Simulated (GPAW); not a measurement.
Computed results, one entry a study.

```json
{"subject": "Optical response of ZnS (Wurtzite-2H)", "lattice_ang": [[3.811, 0.0, 0.0], [-1.9055, 3.3004, 0.0], [0.0, 0.0, 6.234]], "atoms": [["Zn", 0.6667, 0.3333, 0.5], ["Zn", 0.3333, 0.6667, 0.0], ["S", 0.6667, 0.3333, 0.885], ["S", 0.3333, 0.6667, 0.385]], "method": "DFT, LDA, plane-wave PAW (GPAW data sets), scalar-relativistic, RPA, optical limit (and 2 further levels or steps)", "program": "GPAW 26.7.0", "settings_of_one_run": "response mesh 10×10×6, line width 0.15 eV, local field cutoff 30 eV, cutoff 400 eV, RPA kernel", "cost": "3 runs, 4 min in all on 1 thread of Arm Neoverse V1, shared host (the runs of this entry)", "notes": "The database entry behind the starting cell differs from later determinations by our own check (about 0.4 % short). The mesh misses the corner K of the hexagonal zone, so gaps read from it can be too wide where band edges lie there. In this version of GPAW the matrix elements of the optical limit are incomplete, which can lower ε − 1 by up to a tenth where first-row anions or d states rule, and shift it by more in d metals. Excitons and phonon-assisted transitions are missing; LDA gaps are as a rule too small, which pulls the onset down and ε∞ up. Distinct maxima of Im ε, read by a parabola through the highest points, lie at 2.67 eV (1.6), 5.19 eV (9.9), 6.51 eV (8.0) and 8.54 eV (5.1) for E ∥ x.", "results": {"electronic_dielectric_constant_eps_infinity_mean_over_x_y_and_z_by_symmetry_where_fewer_were_run_rpa": "5.96", "main_peak_of_im_epsilon_first_axis": "5.19 eV", "centre_of_weight_of_the_strongest_loss_peak_in_the_window_first_axis": "18.0 eV"}}
```

[Machine, clock and banner lines and Python warnings are left out of the logs.]

[Logs are printed without paths, hosts, clocks, repeated set-up lines and the standing remarks that a program may print on its own settings, such as how far it seeks lower states.]

[Hosts, paths, dates, database ids (printed as entryN), source tags and the programs' standing remarks are cut or masked in the printed files.]
